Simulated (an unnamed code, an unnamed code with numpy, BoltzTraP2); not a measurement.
# What limits the mobility in AlN

Wanted: Fröhlich constants, polaron energies and a first estimate of mobilities in AlN.

Method: DFT LDA, scalar-relativistic, plane waves, PAW, in the unnamed code.

**Measured values to reproduce.**

“Bond-bending modes and stability of tetrahedral semiconductors under high pressure: a puzzle of AlN” (2003, arxiv:cond-mat/0301045) reports for AlN, wurtzite, by Raman, backscattering, 514.5 nm (20 um thick crystal grown on sapphire by vapor phase epitaxy, 300 K): Raman mode (E2(low), bond-bending E2^1) 249 cm⁻¹; Raman mode (A1(TO)) 610 cm⁻¹; Raman mode (E2(high), E2^2) 657 cm⁻¹; Raman mode (E1(TO)) 669 cm⁻¹.

This is a report of a sequence of runs, with most program output left out.

The database entry behind the starting cell differs from later determinations by our own check (inner coordinate u about 0.002 short), so it need not match the best structure at ambient conditions.

**1. Set-up**

The structure is hexagonal, space group P6_3mc (No. 186). The conventional cell has a = 3.113 Å, b = 3.113 Å, c = 4.981 Å, α = 90.00°, β = 90.00°, γ = 120.00°. Nearest to Al lie 4 N at 1.89 Å. Nearest to N lie 4 Al at 1.89 Å. Farther neighbours and most contacts between anions are not listed.

**2. The cell as tabulated**

The cell keeps its given size, so that the results do not carry the functional's error in volume. The ions relax in it.

input.yaml reads:

```yaml
crystal:
  lattice:
    - [3.113, 0.0, 0.0]
    - [-1.5565, 2.695937, 0.0]
    - [0.0, 0.0, 4.981]
  atoms:
    - { symbol: Al, position: [0.333333, 0.666667, 0.0] }
    - { symbol: Al, position: [0.666667, 0.333333, 0.5] }
    - { symbol: "N", position: [0.333333, 0.666667, 0.38] }
    - { symbol: "N", position: [0.666667, 0.333333, 0.88] }
kpoints:
  mp_grid: { grid: [9, 9, 6] }
hamiltonian:
  xc: lda
scf:
  occupations: { method: gaussian, width: 0.02 }
output:
  forces: true
  stress: true
  eigenvalues: true
  populations: true
relax:
  adjacent_minimum: "off"
  f_tol: 0.001
  max_steps: 60
```

Started as:

```sh
dft run input.yaml --threads 4 --pin off --max-ram 9216MiB --backend cpu --events-out ev --progress --plain --runs-dir out
```

Wall time 3.3 s (4 threads of Arm Neoverse V1, shared host); peak memory 0.34 GiB; 12 s of CPU time.

The steps of the relaxation:

| step | energy less that of the first step (eV) | largest force component (eV/Å) |
| --- | --- | --- |
| 1 | 0.0000 | 0.1166 |
| 2 | -0.0005 | 0.0864 |
| 3 | -0.0011 | 0.0020 |
| 4 | -0.0011 | 0.0020 |
| 5 | -0.0011 | 0.0000 |

The run keeps the 12 symmetry operations that it works with, so distortions that break them were not tested.

This step gave:

| Property | Result |
| --- | --- |
| free energy | -1779.6998 eV |
| pressure | -4.690 GPa |
| energy per atom | -444.9249 eV |
| volume per atom | 10.45 Å³ |
| VBM k | 0, 0, 0 |
| CBM k | 0, 0, 0 |
| gap on the ground-state mesh | 4.211 eV |
| direct gap on the ground-state mesh | 4.211 eV |

The relaxation ends 0.3 meV an atom lower, with a largest force component of 2.2e-5 eV/Å.

**3. Effective masses**

Central differences along 13 directions give the curvature at each extremum. Two step lengths are used, which the caption names.

input.yaml reads:

```yaml
crystal:
  lattice:
    - [3.1129999527, 0.0, 0.0]
    - [-1.5564999763, 2.695937041, 0.0]
    - [0.0, 0.0, 4.981]
  atoms:
    - { symbol: Al, position: [0.3333333333, 0.6666666667, -0.0009330494] }
    - { symbol: Al, position: [0.6666666667, 0.3333333333, 0.4990669506] }
    - { symbol: "N", position: [0.3333333333, 0.6666666667, 0.3809330494] }
    - { symbol: "N", position: [0.6666666667, 0.3333333333, 0.8809330494] }
kpoints:
  mp_grid: { grid: [9, 9, 6] }
hamiltonian:
  xc: lda
scf:
  occupations: { method: gaussian, width: 0.01 }
  n_extra_bands: 10
output:
  eigenvalues: true
  eigenstates:
    kpoints:
      - [0.0, 0.0, 0.0]
      - [0.003963595, -0.001981797, 0.0]
      - [0.0, 0.003432574, 0.0]
      - [0.0, 0.0, 0.006342006]
      - [0.002802685, 0.001025854, 0.0]
      - [0.002802685, -0.003828538, 0.0]
      - [0.002802685, -0.001401342, 0.004484476]
      - [0.002802685, -0.001401342, -0.004484476]
      [... 204 more points cut here ...]
checkpoint:
  read: start.run
  write: ck
  compress: false
  write_wavefunctions: false
  write_every: 100000
```

Elapsed: 3.4 s, on 4 threads; peak memory 0.32 GiB; 13 s of CPU time.

This step gave:

* gap: 4.211 eV
* least direct gap at the extrema: 4.211 eV

Principal masses from central differences at 0.008 and 0.03 1/Å; none where several bands meet, where no mass tensor could be fitted or where the gap at the point is too small for a parabola. Band extrema:

| band | point | k1 | k2 | k3 | valleys in the zone | degeneracy | E - E_VBM (eV) | direct gap there (eV) | m1 (m_e) | m2 (m_e) | m3 (m_e) | DOS mass of one valley (m_e) | conductivity mass (m_e) | non-parabolicity (1/eV) |
| --- | --- | --- | --- | --- | --- | --- | --- | --- | --- | --- | --- | --- | --- | --- |
| conduction | Γ | 0 | 0 | 0 | 1 | 1 | 4.211 | 4.211 | 0.299 | 0.31 | 0.31 | 0.306 | 0.306 | - |
| conduction | (0,-0.5,0.34) | 0 | -0.5 | 0.3353 | 6 | 1 | 4.849 | 5.936 | 0.4 | 0.441 | 0.816 | 0.524 | 0.501 | - |
| conduction | K | 0.3333 | 0.3333 | 0 | 2 | 1 | 4.916 | 7.321 | 0.394 | 0.641 | 0.642 | 0.545 | 0.53 | - |
| valence | Γ | 0 | 0 | 0 | 1 | 1 | 0 | 4.211 | 0.233 | 2.44 | 2.44 | 1.12 | 0.588 | - |

The refined gap is 4.211 eV, within a few meV of the value on the ground-state mesh.

**4. Deformation potentials**

Levels of different cells share no zero. Differences between bands need none; single edges are taken against the potential at the nuclei.

This step: DFT LDA, scalar-relativistic, plane waves, PAW (unnamed code with numpy post-processing).

This step gave:

```yaml
modulus_for_uniform_scaling_voigt: 192.3 GPa
conduction_volume_potential: -5.859 eV, from the electrostatic potential at the nuclei
valence_volume_potential: 2.841 eV, from the electrostatic potential at the nuclei
longitudinal_constants: 376, 376, 351.7 GPa, along x, y and z of the run's Cartesian frame, ions relaxed
effective_acoustic_potentials: 6.17, 4.83 eV, electrons and holes, as the scattering model takes them: the volume part, with a shear part where a uniaxial potential or b and d were obtained; below cubic symmetry the r.m.s. over the strain directions that were run, each counted once
bulk_modulus: 191.5 GPa
volume_deformation_potential_of_the_gap: -8.699 eV, dE_gap/dlnV
pressure_coefficient_of_the_gap: 43.7 meV/GPa
```

Central differences at +-0.005; hydro per unit volume strain; mean over a degenerate set; potential at the nuclei: smooth potential under a Gaussian of 0.2 Å, mean over atoms; neither reference gives absolute potentials. Deformation, by row:

```
strain        band          point  kx (Å⁻¹)  ky (Å⁻¹)  kz (Å⁻¹)  dE/d(strain), from the electrostatic potential at the nuclei (eV)  the same from the deepest semicore band (eV)  lowest branch less the mean (eV)  highest branch less the mean (eV)
 hydro  conduction              Γ         0         0         0                                                             -5.859                                             -                                 -                                  -
 hydro  conduction  (0,-0.5,0.34)    -1.009     0.583    -0.423                                                             -0.008                                             -                                 -                                  -
 hydro     valence              Γ         0         0         0                                                              2.841                                             -                                 -                                  -
    xx  conduction              Γ         0         0         0                                                             -5.327                                             -                                 -                                  -
    xx  conduction  (0,-0.5,0.34)    -1.009     0.583    -0.423                                                              3.195                                             -                                 -                                  -
    xx  conduction  (0,-0.5,0.34)         0    -1.165    -0.423                                                              0.426                                             -                                 -                                  -
    xx     valence              Γ         0         0         0                                                                5.9                                             -                                 -                                  -
    zz  conduction              Γ         0         0         0                                                             -6.917                                             -                                 -                                  -
    zz  conduction  (0,-0.5,0.34)    -1.009     0.583    -0.423                                                             -4.565                                             -                                 -                                  -
    zz     valence              Γ         0         0         0                                                             -3.431                                             -                                 -                                  -
```

One per cent more volume, by uniform scaling, moves the gap of 4.21 eV by -87 meV.

**5. Zone-centre phonons and dielectric response**

Polar scattering is set by the two dielectric constants and the longitudinal optical modes, which linear response at the zone centre gives.

This step: DFT LDA, scalar-relativistic, plane waves, PAW (unnamed code).

input.yaml, the sections that differ from step 3:

```yaml
scf:
  occupations: { method: fixed }
output:
  eigenvalues: true
phonons:
  method: dfpt
  dielectric: true
  rigid_motions: translations
# crystal, kpoints, hamiltonian: as in step 3
# checkpoint: removed
```

Wall time 25 s (4 threads); peak memory 0.57 GiB; 95 s of CPU time.

This step gave:

| Quantity | Value |
| --- | --- |
| point group | 6mm |

ε∞:

```
4.44 0.00 0.00
0.00 4.44 0.00
0.00 0.00 4.66
```

ε₀ (ions relaxed, fixed cell):

```
8.25 0.00 0.00
0.00 8.25 0.00
0.00 0.00 9.78
```

Born charge (rows field, columns displacement) (e), principal values of the symmetric part by kind of site:

```
atom  atoms with these values    low  middle   high   mean
 Al1                        2   2.53    2.53   2.69   2.58
  N3                        2  -2.69   -2.53  -2.53  -2.58
```

In full for N3:

```
-2.53  0.00  0.00
 0.00 -2.53  0.00
 0.00  0.00 -2.69
```

Transverse modes. Lines of the infrared spectrum (strongest = 100):

```csv
position (cm⁻¹),label,"IR intensity ((D/A)^2/amu), degenerate modes summed, relative"
240,E2,0.0
541,B1,0.0
600,A1,56
641,E2,0.0
655,E1,100
711,B1,0.0
```

No LO-TO term; unit eigenvectors of the mass-weighted matrix. The modes at Γ (shares of kinetic energy by element, %):

```csv
mode,frequency (cm⁻¹),symmetry,Al %,N %
1,0.0,-,66,34
2,0.0,-,66,34
3,0.0,-,66,34
4,240.1,E2,71,29
5,240.1,E2,71,29
6,540.9,B1,100,0
7,600.4,A1,34,66
8,641.1,E2,29,71
9,641.1,E2,29,71
10,654.9,E1,34,66
11,654.9,E1,34,66
12,711.4,B1,0,100
```

Displacements in mode 5 (240.1 cm⁻¹), the largest set to 1:
```
Al1  0.00  1.00  0.00
Al2  0.00 -1.00  0.00
N3   0.00 -0.88  0.00
N4   0.00  0.88  0.00
```

Displacements in mode 7 (600.4 cm⁻¹), the largest set to 1:
```
Al1  0.00  0.00 -0.52
Al2  0.00  0.00 -0.52
N3   0.00  0.00  1.00
N4   0.00  0.00  1.00
```

The ions raise the dielectric constant from 4.51 to 8.76, as means over the axes. At Γ itself the modes leave out the LO-TO term; with it the longitudinal polar modes lie above their transverse partners.

**6. Polaron and mobility models**

The masses and dielectric data now enter closed formulas: Feynman's polaron for polar coupling, and, with the potentials and the stiffness, relaxation times for acoustic, polar and impurity scattering.

This step: DFT LDA, scalar-relativistic, plane waves, PAW (unnamed code with numpy post-processing).

This step gave:

* electron hydrogenic level: 54.3 meV, effective-mass donor or acceptor, conductivity mass and static constant
* electron bohr radius: 15.1 Å
* hole hydrogenic level: 104 meV, effective-mass donor or acceptor, conductivity mass and static constant
* hole bohr radius: 7.89 Å
* Fröhlich estimate of the gap shift: -211.6 meV, zero-point, weak-coupling estimate
* Wannier exciton binding: 135, 35.7 meV, with eps_inf and with eps_static

Parabolic valleys; elastic rates added, polar scattering with in-scattering (Rode's ladder). Electrons at 300 K, model:

| n = N_ionised (cm^-3) | mobility (cm²/Vs) | \|S\| (uV/K) | conductivity (S/cm) | power factor (uW/cm K²) |
| --- | --- | --- | --- | --- |
| 1.00e15 | 1640 | 908 | 0.264 | 0.217 |
| 1.00e16 | 1490 | 715 | 2.39 | 1.22 |
| 1.00e17 | 1020 | 531 | 16.4 | 4.62 |
| 1.00e18 | 456 | 345 | 73.1 | 8.7 |
| 1.00e19 | 195 | 150 | 313 | 7.04 |
| 1.00e20 | 114 | 45 | 1830 | 3.62 |

Parabolic valleys; elastic rates added, polar scattering with in-scattering (Rode's ladder). Holes at 300 K, model:

```
n = N_ionised (cm^-3)  mobility (cm²/Vs)  |S| (uV/K)  conductivity (S/cm)  power factor (uW/cm K²)
              1.00e15                376        1070               0.0603                    0.069
              1.00e16                363         874                0.582                    0.445
              1.00e17                307         685                 4.91                     2.31
              1.00e18                183         504                 29.2                     7.43
              1.00e19               81.4         312                  130                     12.7
              1.00e20               42.4         122                  680                     10.1
```

Isotropic Froehlich model, one effective LO mode; binding, v, w, mass and radius near 0 K, while the mobility takes v and w at 300 K. Polarons, by row:

```
 carrier  Froehlich alpha  alpha hw (meV)  Feynman binding energy (meV)     v     w  model mass v²/w² (band masses)  radius (Å)  Hellwarth mobility at 300 K (cm²/Vs)
electron            0.662            72.6                          73.6  3.02  2.86                            1.11        33.4                                   477
    hole             1.26             139                           142  3.09  2.78                            1.24        12.5                                   114
```

300 K, model. Mobility against carriers; values in cm²/Vs:

```csv
carriers (cm^-3),"electron, mobility","hole, mobility"
1.0e15,1640,376
1.0e16,1490,363
1.0e17,1020,307
1.0e18,456,183
1.0e19,195,81.4
1.0e20,114,42.4
```

Models at n = N_ionised = 1e16 cm^-3; no intervalley or optical deformation scattering. Electron mobility against temperature; values in cm²/Vs:

```csv
temperature (K),Hellwarth polaron,acoustic,polar optical,impurity,total
100,8.7e5,59100,9.8e6,9230,6820
150,18100,32200,1.5e5,14500,7250
200,2820,20900,17800,20300,5140
300,477,11400,2030,33100,1490
400,206,7400,636,47100,554
500,126,5300,304,62300,279
700,73.1,3200,126,95300,120
```

Models at n = N_ionised = 1e16 cm^-3; no intervalley or optical deformation scattering. Table of hole mobility by temperature; values in cm²/Vs:

```
temperature (K)  Hellwarth polaron  acoustic  polar optical  impurity  total
            100              2.1e5      7180          2.7e6      7260   2650
            150               4360      3910          40000     11800   2080
            200                677      2540           4870     16800   1270
            300                114      1380            556     27900    363
            400               49.2       898            174     40200    140
            500               30.2       643           83.1     53500   71.7
            700               17.6       388           34.5     82700   31.3
```

Formulas: α = (e²/4πε₀ħ)(1/ε∞ − 1/ε₀)√(m/2ħω) with the density-of-states mass of one valley; Feynman's variational v and w at temperature (Ōsaka), with Hellwarth's mobility on the conductivity mass; acoustic rate ∝ D² kT g(E)/C; Brooks–Herring impurities; elastic rates added at each energy, and the polar term solved with its in-scattering on Rode's ladder of energies E ± ħω; hydrogenic level 13.6 eV · m/ε₀² on the conductivity mass. The relaxation-time rows were computed again from the same inputs, since a first pass had left out the in-scattering and read low.

The models took:

| Item | Value |
| --- | --- |
| masses from | DFT LDA, scalar-relativistic, plane waves, PAW  |
| coupling from | DFT LDA, scalar-relativistic, plane waves, PAW  |
| ε∞ | 4.513  |
| ε static | 8.759  |
| LO energy | 109.7 meV, effective (Hellwarth-Biaggio B) |
| longitudinal modulus | 367.9 GPa |
| potential reference | electrostatic potential at the nuclei  |
| electron DOS mass | 0.306 m_e, one valley and band |
| electron conductivity mass | 0.306 m_e |
| electron valleys or bands | 1  |
| electron deformation potential | 6.17 eV (0.5 at least) |
| hole DOS mass | 1.12 m_e, one valley and band |
| hole conductivity mass | 0.588 m_e |
| hole valleys or bands | 1  |
| hole deformation potential | 4.83 eV (0.5 at least) |

**7. Summary of results**

* electron polaron: α = 0.662, binding 73.6 meV, Hellwarth mobility (polar modes) 477 cm²/Vs at 300 K
* hole polaron: α = 1.26, binding 142 meV, Hellwarth mobility (polar modes) 114 cm²/Vs at 300 K
* electron mobility, model, 300 K, 1e17 cm⁻³: 1020 cm²/Vs
* hole mobility, model, 300 K, 1e17 cm⁻³: 307 cm²/Vs
* electron hydrogenic level: 54.3 meV, effective-mass donor or acceptor, conductivity mass and static constant
* electron bohr radius: 15.1 Å
* hole hydrogenic level: 104 meV, effective-mass donor or acceptor, conductivity mass and static constant
* hole bohr radius: 7.89 Å
* Fröhlich estimate of the gap shift: -211.6 meV, zero-point, weak-coupling estimate
* Wannier exciton binding: 135, 35.7 meV, with eps_inf and with eps_static

The relaxation-time mobilities include in-scattering, computed again from the inputs after a first pass without it. The electron couples weakly to the polar modes (α under 1), and a band picture holds. The hole couples with intermediate strength, and forms a large polaron of raised mass. The continuum model cannot tell whether a carrier traps itself on a few atoms, as holes do in many halides and oxides. Two models stand side by side: the polaron model dresses the carrier and counts polar modes alone, while the relaxation-time model keeps the bare mass and adds acoustic and impurity scattering, so their mobilities need not agree. Hellwarth's formula also reads low where kT is well under the phonon energy, by about 3kT/2ħω. For electrons at 300 K and 1e16 cm⁻³ the polar optical scattering limits the model's mobility. For holes at 300 K and 1e16 cm⁻³ the polar optical scattering limits the model's mobility. The masses differ strongly by direction, which one averaged mobility hides. These are closed-form models on parabolic, isotropic bands, good for trends. They leave out intervalley, optical deformation and piezoelectric scattering, so where polar coupling is weak the mobilities can be several times too high, for holes up to ten times. Semilocal functionals usually give gaps that are too small, and light masses that are too light along with them. The cell is held at the given size, where this functional leaves a pressure of -4.7 GPa; gaps, masses and elastic constants belong to that cell. Heavy hole masses rest on level differences of a few meV, which the changing plane-wave count disturbs at this cutoff; they can be off by a quarter.

Comparison with the measured values:

```
                                     quantity  measured           LDA
Raman mode, E2(low), bond-bending E2^1 (cm⁻¹)       249  240 (-3.6 %)
                    Raman mode, A1(TO) (cm⁻¹)       610  600 (-1.6 %)
            Raman mode, E2(high), E2^2 (cm⁻¹)       657  641 (-2.4 %)
                    Raman mode, E1(TO) (cm⁻¹)       669  655 (-2.1 %)
```

Measured values from arxiv:cond-mat/0301045 (2003).

**Verdict.** Measured modes were matched to the nearest mode of that symmetry; at LDA, 4 of them have a partner, and the computed frequencies miss them by 2.4 % on average (mean signed -2.4 %), which is good agreement. The grades are ours: good and fair within 3 and 7 % for the Raman mode. Zero-point motion and thermal motion (measured at up to 300 K) are not in the computed Raman mode.

[Launcher and loader lines and one remark on files are left out of these logs.]

[Logs are printed without paths, hosts, clocks, repeated set-up lines and the standing remarks that a program may print on its own settings, such as how far it seeks lower states.]

[Hosts, paths, dates, database ids (printed as entryN), source tags and the programs' standing remarks are cut or masked in the printed files.]
